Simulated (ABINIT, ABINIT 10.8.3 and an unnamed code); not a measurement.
**Do two plane-wave codes agree on MoF6 (Im-3m)?**

At matched settings, how closely do two programs agree for MoF6 (Im-3m)?

Main program and level: ABINIT 10.8.3 and the unnamed code; LDA and many-body steps on it, plane waves.

This is a report of a sequence of runs, with most program output left out.

## Step 1: The starting structure

The structure is cubic, space group Im-3m (No. 229). Conventional cell: a = 6.335 Å, b = 6.335 Å, c = 6.335 Å, α = 90.00°, β = 90.00°, γ = 90.00°. Nearest to Mo lie 6 F at 1.83 Å. F has 1 Mo at 1.83 Å nearest. Farther neighbours and most contacts between anions are not listed.

The cell and positions are those that the Materials Project relaxed with its own functionals (PBE, PBE+U or r2SCAN), kept fixed.

## Step 2: Empty states on the mesh, 2×2×2 mesh, 256 bands

This step: ABINIT 10.8.3; DFT, LDA, plane waves, norm-conserving pseudopotentials.

The sums over transitions need many empty states on a uniform mesh; this step solves for them.

File run.abi:

```
acell 3*1.0 Angstrom
rprim 
  -3.167343216100 3.167343216100 3.167343216100
  3.167343216100 -3.167343216100 3.167343216100
  3.167343216100 3.167343216100 -3.167343216100
ntypat 2
znucl 42 9
natom 7
typat 1 2 2 2 2 2 2
xred 
  0.000000000000 0.000000000000 0.000000000000
  0.710671220000 0.710671220000 0.000000000000
  0.289328780000 0.289328780000 0.000000000000
  0.000000000000 0.289328780000 0.289328780000
  0.000000000000 0.710671220000 0.710671220000
  0.710671220000 0.000000000000 0.710671220000
  0.289328780000 0.000000000000 0.289328780000
pp_dirpath "pseudos"
pseudos "Mo.upf, F.upf"
ecut 36
ngkpt 2 2 2
nshiftk 1
shiftk 0 0 0
kptopt 1
chksymbreak 0
iscf -2
irdden 1
istwfk *1
nband 256
nbdbuf 22
tolwfr 1e-09
nstep 60
prtvol 0
indata_prefix "in"
outdata_prefix "out"
tmpdata_prefix "tmp"
```

Run with:

```bash
OMP_NUM_THREADS=1 mpirun -n 4 abinit run.abi > log
```

Numbers from this step:

```yaml
gap: 4.294 eV
k_of_the_valence_top: 0, 0, 0
k_of_the_conduction_bottom: 0.5, 0, 0
least_direct_gap: 4.374 eV
k_points_computed: 3
lowest_point_of_the_top_converged_band_above_the_valence_top: 79.5144 eV
```

On this mesh the gap is 4.294 eV.

The density comes from a self-consistent run that is not shown.

## Step 3: Screening, 2×2×2 mesh, 112 bands, screening to 114.3 eV

The RPA dielectric matrix is built and inverted for each q.

This step: RPA screening on LDA, plane waves, norm-conserving pseudopotentials.

run.abi: that of step 2 with these lines changed.

```diff
@@ -25,10 +25,11 @@
 chksymbreak 0
-iscf -2
-irdden 1
 istwfk *1
-nband 256
-nbdbuf 22
-tolwfr 1e-09
-nstep 60
-prtvol 0
+occopt 1
+irdwfk 1
+optdriver 3
+nband 112
+ecuteps 4.2
+inclvkb 2
+awtr 1
+symchi 1
 indata_prefix "in"
```

This step gave:

```
ε∞ with local fields, on this mesh, along the program's q direction : 1.978
the same without local fields                                       : 2.880
plasma frequency                                                    : 24.65 eV
plane waves in the screening matrix                                 : 369
```

Local fields lower ε∞ by 31 %. On a Γ-centred mesh this coarse the value itself is usually too large, while a short band sum pulls it down.

## Step 4: ABINIT, norm-conserving, Godby-Needs plasmon pole

The self-energy is evaluated for the states that the input lists, and the levels follow from it, in one-shot runs by the linearised quasiparticle equation.

This step: G0W0 on LDA, plane waves, norm-conserving pseudopotentials.

run.abi: that of step 3 with these lines changed.

```diff
@@ -28,8 +28,17 @@
 irdwfk 1
-optdriver 3
+optdriver 4
 nband 112
+gwcalctyp 0
+ecutsigx 36
+symsigma 1
+nkptgw 2
+kptgw 
+  0.0000000000 0.0000000000 0.0000000000
+  0.5000000000 0.0000000000 0.0000000000
+bdgw 
+  26 31
+  27 30
 ecuteps 4.2
-inclvkb 2
-awtr 1
-symchi 1
+irdscr 1
+ppmodel 1
 indata_prefix "in"
```

Numbers from this step:

* G0W0 gap on the points computed: 8.756 eV
* starting gap on the mesh: 4.294 eV
* k of the valence top: 0, 0, 0
* k of the conduction bottom: 0.5, 0, 0
* Z at the valence top: 0.775
* Z at the conduction bottom: 0.84
* least direct G0W0 gap on the computed points: 8.849 eV

The gap on the mesh goes from 4.29 eV to 8.76 eV, a correction of +4.46 eV.

## Step 5: Screening, 2×2×2 mesh, 112 bands, screening to 114.3 eV

This step: RPA screening on LDA, plane waves, norm-conserving pseudopotentials.

run.abi: that of step 4 with these lines changed.

```diff
@@ -28,17 +28,14 @@
 irdwfk 1
-optdriver 4
+optdriver 3
 nband 112
-gwcalctyp 0
-ecutsigx 36
-symsigma 1
-nkptgw 2
-kptgw 
-  0.0000000000 0.0000000000 0.0000000000
-  0.5000000000 0.0000000000 0.0000000000
-bdgw 
-  26 31
-  27 30
 ecuteps 4.2
-irdscr 1
-ppmodel 1
+inclvkb 2
+awtr 1
+symchi 1
+gwcalctyp 2
+nfreqre 16
+freqremax 40 eV
+nfreqim 8
+spmeth 1
+nomegasf 120
 indata_prefix "in"
```

This step gave:

```
ε∞ with local fields, on this mesh, along the program's q direction : 1.981
the same without local fields                                       : 2.893
plasma frequency                                                    : 24.65 eV
plane waves in the screening matrix                                 : 369
```

## Step 6: ABINIT, norm-conserving, contour deformation

This step: G0W0 on LDA, plane waves, norm-conserving pseudopotentials.

run.abi: that of step 5 with these lines changed.

```diff
@@ -28,14 +28,16 @@
 irdwfk 1
-optdriver 3
+optdriver 4
 nband 112
+gwcalctyp 2
+ecutsigx 36
+symsigma 1
+nkptgw 2
+kptgw 
+  0.0000000000 0.0000000000 0.0000000000
+  0.5000000000 0.0000000000 0.0000000000
+bdgw 
+  26 31
+  27 30
 ecuteps 4.2
-inclvkb 2
-awtr 1
-symchi 1
-gwcalctyp 2
-nfreqre 16
-freqremax 40 eV
-nfreqim 8
-spmeth 1
-nomegasf 120
+irdscr 1
 indata_prefix "in"
```

This step gave:

| Item | Value |
| --- | --- |
| G0W0 gap on the points computed | 8.574 eV |
| starting gap on the mesh | 4.294 eV |
| k of the valence top | 0, 0, 0 |
| k of the conduction bottom | 0.5, 0, 0 |
| Z at the valence top | 0.743 |
| Z at the conduction bottom | 0.808 |
| least direct G0W0 gap on the computed points | 8.665 eV |

Against G0W0 in ABINIT (2×2×2 mesh, 112 bands, screening to 114.3 eV, Godby-Needs plasmon pole), the gap moves by −0.182 eV.

## Step 7: unnamed code, norm-conserving, Godby-Needs plasmon pole

This step: unnamed code; G0W0 on LDA, plane waves, norm-conserving pseudopotentials.

G0W0 replaces the xc potential by the self-energy, built once from these orbitals. Only a window of levels is corrected, while the sums run over the empty bands that the input names.

File input.yaml:

```yaml
crystal:
  lattice:
    - [-3.1673432161, 3.1673432161, 3.1673432161]
    - [3.1673432161, -3.1673432161, 3.1673432161]
    - [3.1673432161, 3.1673432161, -3.1673432161]
  atoms:
    - { symbol: Mo, position: [0.0, 0.0, 0.0] }
    - { symbol: F, position: [0.71067122, 0.71067122, 0.0] }
    - { symbol: F, position: [0.28932878, 0.28932878, 0.0] }
    - { symbol: F, position: [0.0, 0.28932878, 0.28932878] }
    - { symbol: F, position: [0.0, 0.71067122, 0.71067122] }
    - { symbol: F, position: [0.71067122, 0.0, 0.71067122] }
    - { symbol: F, position: [0.28932878, 0.0, 0.28932878] }
kpoints:
  mp_grid: { grid: [2, 2, 2] }
hamiltonian:
  xc: lda
  pseudopotentials: { kind: nc, accuracy: standard }
scf:
  occupations: { method: fixed }
gw:
  n_empty_bands: 84
  ecut_chi: 114.29
  qp_bands: [v2, c2]
  qp_kpoints: [[0.0, 0.0, 0.0], [0.5, 0.0, 0.0]]
  screening: { model: godby_needs }
  pair_densities: pseudo
  plasmon_pole_fit_frequency: 24.6478
basis:
  ecutwfc: 979.61
```

Run with:

```bash
dft run input.yaml --threads 4 --pin off --max-ram 5529MiB --backend cpu --events-out ev --progress --plain --runs-dir out
```

Wall time 10 s (4 threads); peak memory 0.64 GiB; 37 s of CPU time.

This step gave:

- G0W0 gap on the points computed: 9.099 eV
- starting gap on the mesh: 4.291 eV
- Z at the valence top: 0.7684
- Z at the conduction bottom: 0.8353
- k of the valence top: 0, 0, 0
- k of the conduction bottom: 0, 0, -0.5
- gap by the linearised equation: 8.963 eV

Against G0W0 in ABINIT (2×2×2 mesh, 112 bands, screening to 114.3 eV, Godby-Needs plasmon pole), the gap moves by +0.343 eV.

## Step 8: unnamed code, PAW, contour deformation

This step: G0W0 on LDA, plane waves, PAW.

input.yaml: that of step 7 with these lines changed.

```diff
@@ -17,3 +17,2 @@
   xc: lda
-  pseudopotentials: { kind: nc, accuracy: standard }
 scf:
@@ -25,6 +24,2 @@
   qp_kpoints: [[0.0, 0.0, 0.0], [0.5, 0.0, 0.0]]
-  screening: { model: godby_needs }
-  pair_densities: pseudo
-  plasmon_pole_fit_frequency: 24.6478
-basis:
-  ecutwfc: 979.61
+  screening: { model: contour_deformation }
```

Wall time 4 s (4 threads); peak memory 0.4 GiB.

Numbers from this step:

* G0W0 gap on the points computed: 8.641 eV
* starting gap on the mesh: 4.295 eV
* Z at the valence top: 0.7292
* Z at the conduction bottom: 0.8007
* k of the valence top: 0, 0, 0
* k of the conduction bottom: 0, 0, -0.5
* gap by the linearised equation: 8.797 eV

Against G0W0 in ABINIT (2×2×2 mesh, 112 bands, screening to 114.3 eV, contour deformation), the gap moves by +0.067 eV.

## Step 9: unnamed code, norm-conserving, contour deformation

This step: G0W0 on LDA, plane waves, norm-conserving pseudopotentials.

input.yaml: that of step 8 with these lines changed.

```diff
@@ -17,2 +17,3 @@
   xc: lda
+  pseudopotentials: { kind: nc, accuracy: standard }
 scf:
@@ -25 +26,4 @@
   screening: { model: contour_deformation }
+  pair_densities: pseudo
+basis:
+  ecutwfc: 979.61
```

Wall time 8.6 s (4 threads); peak memory 0.64 GiB.

This step gave:

- G0W0 gap on the points computed: 8.623 eV
- starting gap on the mesh: 4.291 eV
- k of the valence top: 0, 0, 0
- k of the conduction bottom: 0, 0, -0.5
- gap by the linearised equation: 8.770 eV

Against G0W0 in ABINIT (2×2×2 mesh, 112 bands, screening to 114.3 eV, contour deformation), the gap moves by +0.049 eV.

## Step 10: Side by side

Times are wall times on the hardware named with each run, good to a factor of about two.

| run | mesh | bands | screening cutoff (eV) | DFT gap (eV) | gap on the mesh (eV) | direct (eV) | ε∞ used | time |
| --- | --- | --- | --- | --- | --- | --- | --- | --- |
| ABINIT, norm-conserving, Godby-Needs plasmon pole | 2×2×2 | 112 | 114.3 | 4.294 | 8.756 | 8.849 | 1.98 | - |
| ABINIT, norm-conserving, contour deformation | 2×2×2 | 112 | 114.3 | 4.294 | 8.574 | 8.665 | 1.98 | - |
| unnamed code, norm-conserving, Godby-Needs plasmon pole | 2×2×2 | 112 | 114.29 | 4.291 | 9.099 | - | 1.98 | 10 s |
| unnamed code, PAW, contour deformation | 2×2×2 | 112 | 114.29 | 4.295 | 8.641 | - | 1.98 | 4 s |
| unnamed code, norm-conserving, contour deformation | 2×2×2 | 112 | 114.29 | 4.291 | 8.623 | - | 1.98 | 8.6 s |

## Step 11: Outcome

| Quantity | Value |
| --- | --- |
| ABINIT, norm-conserving, Godby-Needs plasmon pole | 8.756 eV |
| ABINIT, norm-conserving, contour deformation | 8.574 eV |
| unnamed code, norm-conserving, Godby-Needs plasmon pole | 9.099 eV |
| unnamed code, PAW, contour deformation | 8.641 eV |
| unnamed code, norm-conserving, contour deformation | 8.623 eV |
| known limits | not at the basis limit; no spin-orbit coupling; coarse k mesh |

In words: unnamed code, norm-conserving, Godby-Needs plasmon pole lies +0.343 eV from ABINIT, norm-conserving, Godby-Needs plasmon pole; the starts differ by −0.003 eV and the shifts by +0.346 eV. The unnamed code solves the quasiparticle equation for its root while ABINIT linearises it; linearised, the unnamed code gives 8.963 eV, +0.207 eV from ABINIT. The unnamed code, PAW, contour deformation lies +0.067 eV from ABINIT, norm-conserving, contour deformation; the starts differ by +0.001 eV and the shifts by +0.066 eV. The unnamed code solves the quasiparticle equation for its root while ABINIT linearises it; linearised, the unnamed code gives 8.797 eV, +0.223 eV from ABINIT. The unnamed code, norm-conserving, contour deformation lies +0.049 eV from ABINIT, norm-conserving, contour deformation; the starts differ by −0.003 eV and the shifts by +0.052 eV. The unnamed code solves the quasiparticle equation for its root while ABINIT linearises it; linearised, the unnamed code gives 8.771 eV, +0.197 eV from ABINIT. Rows with PAW differ in potentials and in the treatment of core-valence exchange; only pairs with norm-conserving files and the same frequency model test the programs themselves. The unnamed code builds its density on the GW mesh itself and its time holds the whole chain; ABINIT read a density from a denser mesh. Bands and cutoff are finite, so the gap is not at the basis limit. The miss can reach some tenths of an eV and take either sign; the mesh is an error of its own. In the G0W0 runs levels were corrected at 2 k points alone, so a gap called «on the mesh» is the least over those, and an edge elsewhere would be missed. The 2×2×2 mesh is coarse for this cell (its supercell is 11 Å along the shortest edge). The RPA ε∞ on it, from the LDA start, is 1.98; such meshes misread the long-range screening, most where the gap is narrow. The many-body steps are scalar-relativistic: spin-orbit coupling is not in them. The program marks a band-edge row as in doubt, so the gap is less sure than its digits.

[Paths, hosts, dates, memory and timing lines, banners, echoed tables and standing remarks are left out of the program output.]

[Logs are printed without paths, hosts, clocks, repeated set-up lines and the standing remarks that a program may print on its own settings, such as how far it seeks lower states.]

[Runs of the session that timed out or met a known fault of the program may be left out.]

[Hosts, paths, dates, database ids (printed as entryN), source tags and the programs' standing remarks are cut or masked in the printed files.]

[G0W0 gaps are taken among the corrected bands and points alone; a level outside them can change the order at an edge.]

[Where the unnamed code stands beside ABINIT at settings called matched, ABINIT's density can come from a denser mesh and the files from another edition; pairs whose starting gaps differed by over 0.03 eV were left out, so agreement reads better than it is.]
